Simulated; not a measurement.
## In2S3 (R-3c): the dielectric response by several routes

Aim: the electronic dielectric constant of In2S3 (R-3c) by perturbation theory, a sum over states and the RPA step of G0W0.

Calculated with an electronic-structure code; linear response on PBEsol, plane waves, PAW.

Most raw output is cut from this account.

## Step 1: The structure

It takes space group R-3c (No. 167, trigonal). The conventional cell has a = 6.561 Å, b = 6.561 Å, c = 17.570 Å, α = 90.00°, β = 90.00°, γ = 120.00°. Nearest to In lie 6 S at 2.55 to 2.69 Å. Nearest to S lie 4 In at 2.55 to 2.69 Å. Farther neighbours and most contacts between anions are not listed.

Geometry: measured cell, ions relaxed with PBEsol. The runs that relaxed it are not among those shown. The default PAW set here is soft_2. Its files were made with PBE.

## Step 2: Response to a homogeneous field

The response to a uniform field gives ε∞, a yardstick for the screening that GW builds on its mesh.

This step: dielectric response by perturbation theory, PBEsol, plane waves, PAW.

input.yaml

```yaml
crystal:
  lattice:
    - [3.2805, 1.8939975581, 5.8566666667]
    - [-3.2805, 1.8939975581, 5.8566666667]
    - [0.0, -3.7879951162, 5.8566666667]
  atoms:
    - { symbol: In, position: [0.3554877276, 0.3554877276, 0.3554877276] }
    - { symbol: In, position: [0.1445122724, 0.1445122724, 0.1445122724] }
    - { symbol: In, position: [0.6445122724, 0.6445122724, 0.6445122724] }
    - { symbol: In, position: [0.8554877276, 0.8554877276, 0.8554877276] }
    - { symbol: S, position: [0.5471086967, 0.9528913033, 0.25] }
    - { symbol: S, position: [0.25, 0.5471086967, 0.9528913033] }
    - { symbol: S, position: [0.9528913033, 0.25, 0.5471086967] }
    - { symbol: S, position: [0.4528913033, 0.0471086967, 0.75] }
    - { symbol: S, position: [0.75, 0.4528913033, 0.0471086967] }
    - { symbol: S, position: [0.0471086967, 0.75, 0.4528913033] }
kpoints:
  mp_grid: { grid: [4, 4, 4] }
hamiltonian:
  xc: pbesol
scf:
  occupations: { method: fixed }
dielectric: {}
```

Launch:

```bash
$ dft run input.yaml --threads 3 --pin off --max-ram 92160MiB --backend cuda --events-out ev --progress --plain --runs-dir out --devices 1 --max-vram 13GiB
```

It took 55 s on 1 × NVIDIA H100 80GB HBM3 (shared by 6 runs) with 3 threads of AMD EPYC 7R13 (Zen 3), shared host; peak memory 3.6 GiB.

This step gave:

| Quantity | Value |
| --- | --- |
| stated error of ε∞ | 0.056 |

One over ε∞ averages 0.11, well under the quarter of exact exchange in PBE0, which by this rule of thumb may open the gap too far.

High-frequency dielectric tensor:

```
9.50 0.00 0.00
0.00 9.50 0.00
0.00 0.00 9.26
```

Born effective charge (e), principal values of the symmetric part by kind of site:

| atom | atoms with these values | low | middle | high | mean |
| --- | --- | --- | --- | --- | --- |
| In1 | 4 | 3.81 | 3.88 | 3.88 | 3.86 |
| S5 | 6 | -3.25 | -2.65 | -1.82 | -2.57 |

In full for S5:

```
-2.65  0.00  0.00
 0.00 -2.53  0.59
 0.00  0.84 -2.54
```

## Step 3: Independent-particle spectrum

The independent-particle spectrum shows where the oscillator strength lies, before excitons and local fields.

This step: independent-particle optics on PBEsol, plane waves, PAW.

input.yaml, as its differences from that of step 2:

```diff
@@ -22,2 +22,4 @@
   occupations: { method: fixed }
-dielectric: {}
+  n_extra_bands: 149
+output:
+  optics: { e_range: [0, 25], de: 0.1, sigma: 0.2 }
```

Wall time 73 s (1 × NVIDIA H100 80GB HBM3 (shared by 6 runs) with 3 threads); peak memory 2.1 GiB.

This step gave:

```
ε∞ without local fields (xx, yy, zz)                                   : 10.02, 10.02, 9.730
electrons in the f-sum (xx, yy, zz)                                    : 73.25, 73.25, 73.15
bands in the explicit sum (the static value is completed to all bands) : 193
```

The sum gives ε∞ = 10.02 and 9.73 without local fields.

The ε₂ has structure finer than the step of the table below, so its rows give means over 1 eV, whole bins alone (the curve runs from 0 to 25 eV). Peaks (eV: height): xx=yy 3.4: 13.0, 5.3: 14.2; zz 3.1: 12.3, 5.1: 11.2.

Independent particles, no local fields, Gaussian width 0.2 eV. The ε₂ by photon energy; means over each step:

| photon energy (eV) | xx=yy | zz |
| --- | --- | --- |
| 1 | 0.585 | 0.521 |
| 2 | 1.91 | 2.27 |
| 3 | 9.31 | 10.6 |
| 4 | 10.4 | 8.16 |
| 5 | 12.0 | 9.71 |
| 6 | 9.90 | 8.71 |
| 7 | 6.54 | 6.43 |
| 8 | 4.51 | 5.34 |
| 9 | 3.46 | 4.49 |
| 10 | 2.57 | 2.84 |
| 11 | 1.78 | 1.78 |
| 12 | 1.21 | 1.28 |
| 13 | 0.830 | 0.899 |
| 14 | 0.669 | 0.640 |
| 15 | 0.506 | 0.480 |
| 16 | 0.438 | 0.438 |
| 17 | 0.372 | 0.375 |
| 18 | 0.355 | 0.420 |
| 19 | 0.449 | 0.474 |
| 20 | 0.398 | 0.434 |
| 21 | 0.330 | 0.301 |
| 22 | 0.321 | 0.295 |
| 23 | 0.273 | 0.272 |
| 24 | 0.203 | 0.184 |

The loss function has structure finer than the step of the table below, so its rows give means over 1 eV, whole bins alone (the curve runs from 0 to 25 eV). Peaks (eV: height): xx=yy 17.2: 2.76, 20.1: 1.63; zz 17.1: 2.51, 20.2: 1.81.

Independent particles, no local fields, Gaussian width 0.2 eV. Loss function against photon energy; means over each step:

| photon energy (eV) | xx=yy | zz |
| --- | --- | --- |
| 1 | 0.00487 | 0.00415 |
| 2 | 0.0116 | 0.0129 |
| 3 | 0.0331 | 0.0463 |
| 4 | 0.0738 | 0.0899 |
| 5 | 0.0684 | 0.0811 |
| 6 | 0.0996 | 0.114 |
| 7 | 0.133 | 0.153 |
| 8 | 0.185 | 0.179 |
| 9 | 0.214 | 0.191 |
| 10 | 0.258 | 0.214 |
| 11 | 0.309 | 0.297 |
| 12 | 0.410 | 0.416 |
| 13 | 0.622 | 0.555 |
| 14 | 0.977 | 0.913 |
| 15 | 1.55 | 1.63 |
| 16 | 2.25 | 2.26 |
| 17 | 2.52 | 2.32 |
| 18 | 1.51 | 1.38 |
| 19 | 1.38 | 1.41 |
| 20 | 1.48 | 1.59 |
| 21 | 1.14 | 1.26 |
| 22 | 1.08 | 0.994 |
| 23 | 0.898 | 0.850 |
| 24 | 0.650 | 0.548 |

Independent particles, no local fields, Gaussian width 0.2 eV. ε₁ against photon energy:

| photon energy (eV) | xx=yy | zz |
| --- | --- | --- |
| 0.0 | 9.98 | 9.69 |
| 0.5 | 10.3 | 9.91 |
| 1.0 | 10.7 | 10.9 |
| 1.5 | 11.4 | 11.2 |
| 2.0 | 12.1 | 12.2 |
| 2.5 | 15.2 | 15.7 |
| 3.0 | 14.2 | 10.8 |
| 3.5 | 8.50 | 5.22 |
| 4.0 | 4.93 | 4.69 |
| 4.5 | 6.24 | 5.62 |
| 5.0 | 6.08 | 5.45 |
| 5.5 | -0.390 | 1.47 |
| 6.0 | -0.860 | 0.980 |
| 6.5 | -2.33 | -0.576 |
| 7.0 | -2.63 | -1.62 |
| 7.5 | -2.53 | -0.705 |
| 8.0 | -1.75 | -1.06 |
| 8.5 | -2.18 | -1.43 |
| 9.0 | -2.09 | -1.89 |
| 9.5 | -1.92 | -2.37 |
| 10.0 | -1.83 | -2.33 |
| 10.5 | -1.74 | -1.94 |
| 11.0 | -1.63 | -1.68 |
| 11.5 | -1.40 | -1.46 |
| 12.0 | -1.21 | -1.13 |
| 12.5 | -1.04 | -1.10 |
| 13.0 | -0.819 | -0.916 |
| 13.5 | -0.622 | -0.718 |
| 14.0 | -0.487 | -0.549 |
| 14.5 | -0.396 | -0.407 |
| 15.0 | -0.296 | -0.267 |
| 15.5 | -0.128 | -0.111 |
| 16.0 | -0.0363 | -5.4e-4 |
| 16.5 | 0.0444 | 0.0604 |
| 17.0 | 0.0628 | 0.105 |
| 17.5 | 0.190 | 0.251 |
| 18.0 | 0.393 | 0.414 |
| 18.5 | 0.357 | 0.343 |
| 19.0 | 0.353 | 0.294 |
| 19.5 | 0.350 | 0.377 |
| 20.0 | 0.298 | 0.252 |
| 20.5 | 0.375 | 0.326 |
| 21.0 | 0.436 | 0.393 |
| 21.5 | 0.444 | 0.448 |
| 22.0 | 0.429 | 0.452 |
| 22.5 | 0.474 | 0.483 |
| 23.0 | 0.477 | 0.513 |
| 23.5 | 0.494 | 0.484 |
| 24.0 | 0.512 | 0.550 |
| 24.5 | 0.576 | 0.638 |
| 25.0 | 0.629 | 0.658 |

## Step 4: RPA screening from the G0W0 run

Now the one-shot GW correction: screening in the RPA, then the self-energy of the levels asked for.

This step: G0W0 on PBEsol, plane waves, PAW.

input.yaml, as its differences from that of step 3:

```diff
@@ -22,4 +22,7 @@
   occupations: { method: fixed }
-  n_extra_bands: 149
-output:
-  optics: { e_range: [0, 25], de: 0.1, sigma: 0.2 }
+gw:
+  n_empty_bands: 1098
+  ecut_chi: 170.0
+  qp_bands: [v3, c3]
+  qp_kpoints: band_edges
+  screening: { model: contour_deformation }
```

Wall time 3.3 min (1 × NVIDIA H100 80GB HBM3 (shared by 6 runs) with 3 threads); peak memory 5.4 GiB.

Numbers from this step:

| Quantity | Value |
| --- | --- |
| bands summed | 1142 |
| RPA ε∞ on this mesh (eigenvalues) | 10.22, 11.21, 11.21 |
| plane waves in the screening matrix | 1087 |
| G0W0 gap on the mesh | 1.295 eV |
| k of the valence top | 0, 0, 0.25 |
| k of the conduction bottom | 0, 0, 0 |
| starting gap on the mesh | 0.5612 eV |
| least direct G0W0 gap on the computed points | 1.452 eV |

The gap on the mesh goes from 0.56 eV to 1.30 eV, a correction of +0.73 eV. Between the two edge states, bare exchange in place of the xc potential would open the gap by 6.35 eV, and correlation takes back 5.61 eV.

Mean over the mesh in bins of 0.25 1/Å. Static inverse dielectric function, diagonal against length of q+G:

length of q+G (Å⁻¹), static inverse dielectric function, diagonal and a bar from the least value:
```
     0.30      0.142 
     0.53      0.189 ##
     0.78      0.256 ####
     1.02      0.327 #######
     1.25      0.397 #########
     1.50      0.468 ############
     1.76      0.540 ##############
     2.01      0.604 ################
     2.26      0.661 ##################
     2.51      0.709 ####################
     2.75      0.750 ######################
     3.00      0.786 #######################
     3.25      0.817 ########################
     3.50      0.845 #########################
     3.75      0.870 ##########################
     4.00      0.892 ###########################
     4.25      0.911 ###########################
     4.50      0.926 ############################
     4.75      0.939 ############################
     5.00      0.950 #############################
     5.25      0.958 #############################
     5.50      0.966 #############################
     5.75      0.972 #############################
     6.00      0.978 ##############################
     6.25      0.982 ##############################
     6.50      0.986 ##############################
     6.65      0.987 ##############################
```

## Step 5: The values together

Times are wall times on 1 × NVIDIA H100 80GB HBM3 (shared by 6 runs) with 3 threads of AMD EPYC 7R13 (Zen 3), shared host, good to a factor of about two.

| method | mesh | ε∞, low | middle | high | mean | time |
| --- | --- | --- | --- | --- | --- | --- |
| perturbation theory (local fields and xc kernel) | 4×4×4 (response on 512 points) | 9.26 | 9.50 | 9.50 | 9.42 | 55 s |
| sum over states (no local fields) | 4×4×4 | 9.73 | 10.02 | 10.02 | 9.92 | 73 s |
| RPA with local fields, on the GW mesh | 4×4×4 | 10.22 | 11.21 | 11.21 | 10.88 | 3.3 min |

## Step 6: What came out

| Property | Result |
| --- | --- |
| perturbation theory (local fields and xc kernel) | 9.26, 9.50, 9.50 |
| sum over states (no local fields) | 9.73, 10.02, 10.02 |
| RPA with local fields, on the GW mesh | 10.22, 11.21, 11.21 |

Mean Born effective charge: In1 3.86, S5 -2.57 e. The most distinct maxima of the ε₂ (xx=yy) lie at 3.4 and 5.3 eV, the highest at 5.3 eV. Distinct peaks of the loss function (xx=yy) stand at 17.2 and 20.1 eV; the one at 17.2 eV is strongest. The sum without local fields gives 9.92 in the mean against 9.42 by perturbation theory; local fields lower ε∞ and the xc kernel gives part of it back, though the sum also carries the error of its own mesh. The RPA values on the 4×4×4 mesh average 1.16 times those of perturbation theory (means 10.88 and 9.42). Without the xc kernel RPA should lie a little lower; it lies higher here. Perturbation theory sums its response on a denser mesh of its own, so the coarser sum of the GW run is the likely cause. PBEsol usually puts the gap too low, which tends to raise ε∞. Ions are clamped, so the lattice part of the static constant is not in these numbers.

[Paths, hosts, dates, memory and timing lines, banners, echoed tables and standing remarks are left out of the program output.]

[Logs are printed without paths, hosts, clocks, repeated set-up lines and the standing remarks that a program may print on its own settings, such as how far it seeks lower states.]

[Runs of the session that timed out or met a known fault of the program may be left out.]

[Cells called generated may have been cut or substituted from an entry of the Crystallography Open Database or the Materials Project.]

[Hosts, paths, dates, database ids (printed as entryN), source tags and the programs' standing remarks are cut or masked in the printed files.]
